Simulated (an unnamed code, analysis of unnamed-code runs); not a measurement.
# K2TiF6 (P-3m1):K_Ti (−3), core-level shifts

Aim: core-level binding energies of the atoms next to K_Ti in K2TiF6 (P-3m1), against far atoms. Model: a cell of 54 host atoms with 1 Ti taken out and 1 K put in, relaxed beforehand.

Calculated with the unnamed code; plane-wave PAW DFT, r2SCAN; single point of a charged defect supercell with a full core hole on one atom; PAW set soft_1.

**1. The structure**

The cell holds 54 atoms: 13 K, 5 Ti and 36 F. Its edges and angles: a = 9.876 Å, b = 9.876 Å, c = 9.207 Å, α = 90.0°, β = 90.0°, γ = 120.0°. It derives from K2TiF6 (space group P-3m1). Nearest the centre at fractional (0.333, 0.667, 0.500): K35 at 0.01 Å, F14 at 2.41 Å, F47 at 2.41 Å, F11 at 2.42 Å, F49 at 2.42 Å, F16 at 2.42 Å, F53 at 2.42 Å, K3 at 3.25 Å. The cell carries charge −3.

The cell's shortest repeat is 9.2 Å.

**2. A core hole on one atom**

The cell is charged (−3), so each hole is a run of its own, at one more unit of charge.

Input file core.qm3.K_a/input.yaml:

```yaml
crystal:
  lattice:
    - [8.55307385, 4.93811949, 0.0]
    - [-8.55307385, 4.93811949, 0.0]
    - [0.0, 0.0, 9.20712616]
  atoms:
    - { symbol: K, position: [0.02019319482, 0.65287440763, 0.37109932897] }
    - { symbol: K, position: [0.34614487885, 0.36618060802, 0.37111431058] }
    - { symbol: K, position: [0.63281706399, -0.02122114431, 0.3711110751] }
    - { symbol: K, position: [-0.00443974124, 0.32225407643, 0.14893134811] }
    - { symbol: K, position: [0.32681963295, 0.00335734958, 0.14892884639] }
    - { symbol: K, position: [0.67672382066, 0.67211300139, 0.14893801444] }
    - { symbol: Ti, position: [-0.00030186312, -0.00075552738, -0.02061519738] }
    - { symbol: Ti, position: [0.33305878187, 0.66594420166, 0.00022886599] }
    - { symbol: Ti, position: [0.66636411595, 0.33257581915, 0.02109793226] }
    - { symbol: F, position: [0.17239028437, 0.046456486, 0.36357057857] }
    - { symbol: F, position: [0.55521462836, 0.69041180244, 0.36735225681] }
    - { symbol: F, position: [0.82663319848, 0.34800607697, 0.40288185284] }
    - { symbol: F, position: [-0.04748832024, 0.12475455132, 0.36359047008] }
    - { symbol: F, position: [0.30856380961, 0.86364351407, 0.36739486978] }
    - { symbol: F, position: [0.65101853616, 0.477469453, 0.40286058291] }
    - { symbol: F, position: [0.13534078691, 0.44371530952, 0.36736395315] }
    - { symbol: F, position: [0.52153526643, 0.17238186126, 0.40287594757] }
    - { symbol: F, position: [0.87418678705, 0.82657926901, 0.36360859354] }
    - { symbol: F, position: [0.15281954753, 0.16090808009, 0.09175808655] }
    - { symbol: F, position: [0.48339908149, 0.83188605375, 0.11101105159] }
    - { symbol: F, position: [0.82043858245, 0.49389463951, 0.13266974332] }
    - { symbol: F, position: [0.16711720512, 0.65035820333, 0.11100835535] }
    - { symbol: F, position: [0.50503375136, 0.32529729836, 0.13267270951] }
    - { symbol: F, position: [0.83803947652, -0.0092831393, 0.09175543825] }
    - { symbol: F, position: [0.00822462791, 0.84612737532, 0.09178423576] }
    - { symbol: F, position: [0.3486412582, 0.5155844281, 0.11099492572] }
    - { symbol: F, position: [0.67362313587, 0.1785107653, 0.13266826277] }
    - { symbol: K, position: [-0.01061314215, 0.65972414144, 0.85154775973] }
    - { symbol: K_a, position: [0.33920550977, 0.32840807748, 0.85153742431] }
    - { symbol: K, position: [0.67053402872, 0.00960269587, 0.85152633692] }
    - { symbol: K, position: [0.0332842066, 0.35308170459, 0.62935441991] }
    - { symbol: K, position: [0.31999310864, -0.03426533673, 0.6293664878] }
    - { symbol: K, position: [0.64587457364, 0.67902646577, 0.62934843904] }
    - { symbol: Ti, position: [-0.00028190556, -0.00072748209, 0.47933841863] }
    - { symbol: K, position: [0.33302767096, 0.66591528092, 0.50024188466] }
    - { symbol: Ti, position: [0.66638953969, 0.33261732403, 0.52114842881] }
    - { symbol: F, position: [0.16102023423, 0.00648907773, 0.86782107856] }
    - { symbol: F, position: [0.49900917804, 0.68154907966, 0.88946054791] }
    - { symbol: F, position: [0.82802270717, 0.34111517856, 0.90871276522] }
    - { symbol: F, position: [-0.00755395389, 0.15331088613, 0.86780671336] }
    - { symbol: F, position: [0.3174650248, 0.81629641383, 0.88945188965] }
    - { symbol: F, position: [0.657827452, 0.48570697181, 0.90873639992] }
    - { symbol: F, position: [0.1827012318, 0.50001037411, 0.88944971601] }
    - { symbol: F, position: [0.51324907655, 0.17092618421, 0.90870657618] }
    - { symbol: F, position: [0.84564562756, 0.83791220068, 0.86781177039] }
    - { symbol: F, position: [0.14458230902, 0.15950733246, 0.59760794108] }
    - { symbol: F, position: [0.53074846091, 0.88811567686, 0.63309269267] }
    - { symbol: F, position: [0.79185926095, 0.50529744497, 0.63691066796] }
    - { symbol: F, position: [0.11081272719, 0.64142013683, 0.63307926435] }
    - { symbol: F, position: [0.49370595963, 0.28543518748, 0.63689534742] }
    - { symbol: F, position: [0.83949777983, -0.01610193129, 0.59763246805] }
    - { symbol: F, position: [0.01512023424, 0.85442617845, 0.59760283829] }
    - { symbol: F, position: [0.3575403748, 0.46822260389, 0.63311634655] }
    - { symbol: F, position: [0.71355763215, 0.20709689016, 0.63688908286] }
total_charge: -2
basis:
  ecutwfc: 500
  xc_grid: 2
hamiltonian:
  xc: r2scan
  pseudopotentials: { kind: paw, core_hole: { K_a: "2p" }, paw: { folder: soft_1 } }
kpoints:
  mp_grid: { grid: [1, 1, 1] }
magnetization:
  spin_polarized: true
  initial_magnetization: 0
  spin_locking: { lock_magnetization: hard }
scf:
  occupations: { method: fermi_dirac, width: 0.01 }
  max_iter: 60
output: {}
```

Started as:

```
$ dft run input.yaml --threads 4 --pin off --max-ram 11304MiB --backend cpu --events-out ev --progress --plain --runs-dir out
```

Numbers of over 12 decimals in the logs are rounded to 6 here.

The program printed:

```text
[... repeated set-up lines and file paths are left out, and long positions are rounded to six places ...]
Engine: dft, aarch64-unknown-linux-gnu
Pseudopotentials: kind: paw
Pseudopotential: K, paw, valence charge 9, recommended cutoff 500 eV (meta_gga), soft_1/K.paw
Pseudopotential: Ti, paw, valence charge 12, recommended cutoff 500 eV (meta_gga), soft_1/Ti.paw
Pseudopotential: F, paw, valence charge 7, recommended cutoff 500 eV (meta_gga), soft_1/F.paw
Pseudopotential: K_a, paw, valence charge 10, recommended cutoff 500 eV (meta_gga), soft_1/K.paw, 2p core hole on 1 atom (core spin parallel to the valence's): core energy change +446.002172 eV an atom, in the total energy; [...]
Several datasets of one element share the cell: K, K_a
Functional definition: r2SCAN
  parameter k0 = 0.174
  parameter k1 = 0.065
  parameter a1 = 4.9479
  exchange = r2scan_x(k0 = k0, k1 = k1, a1 = a1)
  correlation = r2scan_c
Crystal: 54 atoms, lattice volume = 777.746 Å³
Basis set: ecut = 500 eV, 19761 PW (Γ), exchange–correlation on 150×150×144 points (8 copies of the dense FFT grid, shifted against one another)
Bands: 270, of which v1, the nominal top of the filled ones, is band 216 counted from 1 (215 counted from 0)
Symmetry: 1 space group operations
Space group: P1 (ITA 1), of the structure as read, at distance tolerance 9.2e-5 Å
k-points: 1
Non-local potential: K, projectors of the file, l = 0: 3, l = 1: 2, l = 2: 2
Non-local potential: Ti, projectors of the file, l = 0: 3, l = 1: 2, l = 2: 3, l = 3: 1
Non-local potential: F, projectors of the file, l = 0: 2, l = 1: 2, l = 2: 1
Non-local potential: K_a, projectors of the file, l = 0: 3, l = 1: 2, l = 2: 2
PAW form: soft (Blöchl's): semilocal exchange-correlation on the pseudo side does not see the compensation charge
PAW frozen core: K, regenerated for the run's functional (the file was generated under x = pbe(κ = 0.804, μ = 0.219515), c = pbe(β = 0.066725))
PAW frozen core: Ti, regenerated for the run's functional (the file was generated under x = pbe(κ = 0.804, μ = 0.219515), c = pbe(β = 0.066725))
PAW frozen core: F, regenerated for the run's functional (the file was generated under x = pbe(κ = 0.804, μ = 0.219515), c = pbe(β = 0.066725))
PAW frozen core: K_a, regenerated for the run's functional (the file was generated under x = pbe(κ = 0.804, μ = 0.219515), c = pbe(β = 0.066725))
PAW one-centre angular grid: K, 302 points (default); XC on 160 Gauss nodes
PAW one-centre angular grid: Ti, 590 points (default); XC on 160 Gauss nodes
PAW one-centre angular grid: F, 302 points (default); XC on 160 Gauss nodes
PAW one-centre angular grid: K_a, 302 points (default); XC on its mesh's 2571 points in the sphere
Initial density: superposition of atomic densities (chi_scale 0.1, normalization cell, long waves kept (reshape's long-wave potential 0.50 eV rms))
Initial wavefunctions: pseudopotential atomic-orbital guess
Functional: x = r2scan, c = r2scan; τ floored in thin density (d = 2e-4 eV/Å³)
SCF iter   1: F=—  HF=-61534.825091 eV  |F-HF|=—  |Δ(HF+E_count)|=         —  Δρ=5.81e-2 (↑5.81e-2 ↓5.81e-2)  dr2=1.09e2  dr2_τ=5.45e-1  dr2_m=1.25e-9  M=0.000 μB ∫|m|=0.000 μB  β_m=0.30  ethr=3.10e-3  ⟨swp⟩=7.0  Hψ=2282  notcnv=0  defer=50
preconditioner: auto → Resta (q_TF=auto, 2.474 Å⁻¹)  ε∞=4.1  [insulator: Δε(μ)=2.217 eV  Ē_g=14.582 eV  σ=0.010 eV  W_gap=1.00  n_scr=198 (ndim 8)  ℏωp=25.5 eV  f_vac=0.001  D(μ)=0.00/eV (n_scr^D=0)  ε∞_Penn≈4.1]
spin=Collinear: Resta preconditioning applied to the charge; magnetization (m = ρ↑ − ρ↓) channel mixes plain (no charge-response kernel on spin).
SCF iter   2: F=—  HF=-61511.892321 eV  |F-HF|=—  |Δ(HF+E_count)|=    2.29e1  Δρ=2.27e-2 (↑2.27e-2 ↓2.25e-2)  dr2=3.36e1  dr2_τ=3.49e-1  dr2_m=1.43e-3  M=0.000 μB ∫|m|=0.055 μB  β_m=0.39  ethr=3.10e-3  ⟨swp⟩=3.0  Hψ=1047  notcnv=0  defer=92
SCF iter   3: F=—  HF=-61503.268468 eV  |F-HF|=—  |Δ(HF+E_count)|=    8.62e0  Δρ=1.12e-2 (↑1.12e-2 ↓1.12e-2)  dr2=1.23e1  dr2_τ=5.14e-2  dr2_m=3.41e-4  M=0.000 μB ∫|m|=0.050 μB  β_m=0.56  ethr=3.10e-3  ⟨swp⟩=3.0  Hψ=1040  notcnv=0  defer=90
SCF iter   4: F=—  HF=-61498.422847 eV  |F-HF|=—  |Δ(HF+E_count)|=    4.85e0  Δρ=5.16e-3 (↑5.16e-3 ↓5.16e-3)  dr2=1.62e0  dr2_τ=1.62e-2  dr2_m=4.23e-6  M=0.000 μB ∫|m|=0.057 μB  β_m=0.72  ethr=2.86e-3  ⟨swp⟩=3.0  Hψ=1219  notcnv=0  defer=90
SCF iter   5: F=—  HF=-61497.952901 eV  |F-HF|=—  |Δ(HF+E_count)|=   4.70e-1  Δρ=2.72e-3 (↑2.71e-3 ↓2.72e-3)  dr2=2.48e-1  dr2_τ=4.90e-3  dr2_m=2.88e-6  M=0.000 μB ∫|m|=0.058 μB  β_m=0.73  ethr=3.75e-4  ⟨swp⟩=2.0  Hψ=926  notcnv=0  defer=90
SCF iter   6: F=—  HF=-61497.932116 eV  |F-HF|=—  |Δ(HF+E_count)|=   2.08e-2  Δρ=1.14e-3 (↑1.14e-3 ↓1.13e-3)  dr2=3.26e-2  dr2_τ=7.39e-4  dr2_m=1.53e-6  M=0.000 μB ∫|m|=0.056 μB  β_m=0.73  ethr=5.73e-5  ⟨swp⟩=2.0  Hψ=943  notcnv=0  defer=90
SCF iter   7: F=—  HF=-61497.934627 eV  |F-HF|=—  |Δ(HF+E_count)|=   2.51e-3  Δρ=4.40e-4 (↑4.40e-4 ↓4.38e-4)  dr2=5.66e-3  dr2_τ=1.14e-4  dr2_m=3.32e-7  M=0.000 μB ∫|m|=0.055 μB  β_m=0.80  ethr=7.55e-6  ⟨swp⟩=3.0  Hψ=826  notcnv=0  defer=90
SCF iter   8: F=—  HF=-61497.935561 eV  |F-HF|=—  |Δ(HF+E_count)|=   9.35e-4  Δρ=3.28e-4 (↑3.28e-4 ↓3.28e-4)  dr2=2.83e-3  dr2_τ=5.45e-5  dr2_m=1.02e-8  M=0.000 μB ∫|m|=0.055 μB  β_m=0.67  ethr=1.31e-6  ⟨swp⟩=2.0  Hψ=897  notcnv=0  defer=90
SCF iter   9: F=—  HF=-61497.935070 eV  |F-HF|=—  |Δ(HF+E_count)|=   4.91e-4  Δρ=5.62e-5 (↑5.62e-5 ↓5.62e-5)  dr2=1.24e-4  dr2_τ=2.37e-6  dr2_m=2.38e-9  M=0.000 μB ∫|m|=0.055 μB  β_m=0.79  ethr=6.56e-7  ⟨swp⟩=2.0  Hψ=884  notcnv=0  defer=90
SCF iter  10: F=—  HF=-61497.935049 eV  |F-HF|=—  |Δ(HF+E_count)|=   2.08e-5  Δρ=4.47e-5 (↑4.46e-5 ↓4.47e-5)  dr2=4.99e-5  dr2_τ=9.24e-7  dr2_m=2.09e-10  M=0.000 μB ∫|m|=0.055 μB  β_m=0.71  ethr=2.86e-8  ⟨swp⟩=2.0  Hψ=872  notcnv=0  defer=90
SCF iter  11: F=—  HF=-61497.936838 eV  |F-HF|=—  |Δ(HF+E_count)|=   1.79e-3  Δρ=1.24e-5 (↑1.24e-5 ↓1.24e-5)  dr2=6.01e-6  dr2_τ=1.05e-7  dr2_m=2.15e-10  M=0.000 μB ∫|m|=0.055 μB  β_m=0.74  ethr=1.16e-8  ⟨swp⟩=2.0  Hψ=816  notcnv=0  defer=90
SCF iter  12: F=—  HF=-61497.936838 eV  |F-HF|=—  |Δ(HF+E_count)|=   3.17e-7  Δρ=4.29e-6 (↑4.28e-6 ↓4.29e-6)  dr2=7.70e-7  dr2_τ=1.07e-8  dr2_m=3.46e-11  M=0.000 μB ∫|m|=0.055 μB  β_m=0.83  ethr=1.39e-9  ⟨swp⟩=2.0  Hψ=778  notcnv=0  defer=90
SCF iter  13: F=—  HF=-61497.936838 eV  |F-HF|=—  |Δ(HF+E_count)|=   1.04e-7  Δρ=4.45e-6 (↑4.45e-6 ↓4.44e-6)  dr2=5.58e-7  dr2_τ=9.62e-9  dr2_m=3.13e-12  M=0.000 μB ∫|m|=0.055 μB  β_m=0.70  ethr=1.78e-10  ⟨swp⟩=2.0  Hψ=880  notcnv=0  defer=90
SCF iter  14: F=-61497.936838 eV  HF=-61497.936838 eV  |F-HF|=1.10e-9  |Δ(HF+E_count)|=   9.55e-8  Δρ=6.75e-7 (↑6.75e-7 ↓6.73e-7)  dr2=1.50e-8  dr2_τ=2.95e-10  dr2_m=5.50e-13  M=0.000 μB ∫|m|=0.055 μB  ethr=2.31e-11  ⟨swp⟩=1.0  Hψ=1334  notcnv=0
SCF 1 converged in 14 iterations: F = -61497.936838 eV  dr2 = 1.50e-8
  greatest PAW one-centre occupation: 1.000 electrons in one spin orbital (limit 2), on the Ti atom at site 6 (counted from 0), in its partial waves of l = 1
SCF converged after 14 iterations
Stability checked in part: among states of this total moment the steps that led to this state did not find it unstable. No probe was made; neither looks for a lower state of another moment (fixed_total_moment; see scf.lower_state_search)
Magnetization: 0.0000 μB (216.0000 up, 216.0000 down)
Absolute magnetization: 0.0561 μB (∫|ρ↑−ρ↓|, with the PAW one-centre terms)
Spin contamination: 0.0003 ħ² per cell (⟨S²⟩ above its minimum at these occupations)
Per-site moments (μB) at R_I (Å): [(2.3234545705882358e-8, 1.053047), (-5.314543868777928e-6, 1.052994), (-7.590669914707136e-8, 1.053035), [... 51 left out ...]
Free energy (F): -61497.936838 eV
Harris-Foulkes:  -61497.936838 eV  (|F-HF|=1.10e-9)
Internal energy: -61497.936838 eV  (E = F + TS)
E sigma→0 (E₀):  -61497.936838 eV
Fermi energy:    4.575298 (↑ 4.575158, ↓ 4.575442) eV
--- Per-component energies (eV) ---
  E_band       = -4233.926738
  E_kinetic    = 11948.913603
  E_local      = -35840.848054  (includes V_loc(G=0)·N_el)
  E_nonlocal   = 3586.127331
  E_hartree    = 13446.473678
  E_xc         = -5104.801210
  E_vxc        = -7345.594559  (∫ρ·V_xc dr)
  E_paw        = -22907.381721  (= ΣΔE_a)
  E_vpaw       = -3976.750033  (= ΣTr[D̂ρ^β])
  E_aug_tail   = 0.010302  (compensation charges beyond the density's cutoff)
  E_vtau       = 501.266017  (kinetic-family band-sum trace: ∫τ·v_τ [+ j·A + Jᵃ·Aᵃ] dr)
  E_ewald      = -27067.681332
  E_core_change = 441.250566  (= ΣΔE_core)
  E_smearing   = -0.000000  (= −TS)
  E_closure    = -0.000000  (closes the sum)
  E_deformation_potential = -26.798055  (in the stress; not in F)
  Σ components = -61497.936838   (vs F -61497.936838, Δ=0.00e0)
```

Wall time 34 s (4 threads of Arm Neoverse V1, shared host); peak memory 2 GiB.

**3. The other atoms**

The same input with the label on another atom. Differences of total energies between atoms of one element are shifts of the binding energy; the hole's own image term cancels, but its interaction with the images of the charged defect depends on where it sits, and is left in.

```
atom  shell  distance (Å)  shift from the farthest atom (eV)  time
 F14     1s          2.41                              -3.00  33 s
 F20     1s          3.91                              -0.34  35 s
 F17     1s          4.46                              -0.67  32 s
 F39     1s          5.78                              +0.00  35 s
 K35     2p          0.01                              -2.50  39 s
  K3     2p          3.25                              -0.44  35 s
 K29     2p          4.67                              +0.00  34 s
```

**4. Results**

| Quantity | Value |
| --- | --- |
| shift of F 1s on F14, 2.4 Å from the centre | -3.00 eV |
| shift of K 2p on K35, 0.0 Å from the centre | -2.50 eV |
| shift of F 1s on F17, 4.5 Å from the centre | -0.67 eV |
| shift of K 2p on K3, 3.2 Å from the centre | -0.44 eV |

**Reading.** The largest shift is -3.00 eV, on F14: a lower binding energy, as for an atom that has gained charge or whose hole is screened by the defect's electrons. Total-energy differences hold the final-state screening. The far atom is only some ångströms off, so it stands for the bulk roughly; holes see their images. Limits: sampling at the zone centre alone can move energies of charged and open-shell states by tenths of an eV or more in cells of this size; r2SCAN makes the gap too small and tends to spread out bound carriers.

[Logs are printed without paths, hosts, clocks, repeated set-up lines and the standing remarks that a program may print on its own settings, such as how far it seeks lower states.]

[Hosts, paths, dates, database ids (printed as entryN), source tags and the programs' standing remarks are cut or masked in the printed files.]

[For some hosts the program warned that the k-mesh of the response run may be too coarse for force constants and the static dielectric constant; such warnings are not shown here.]
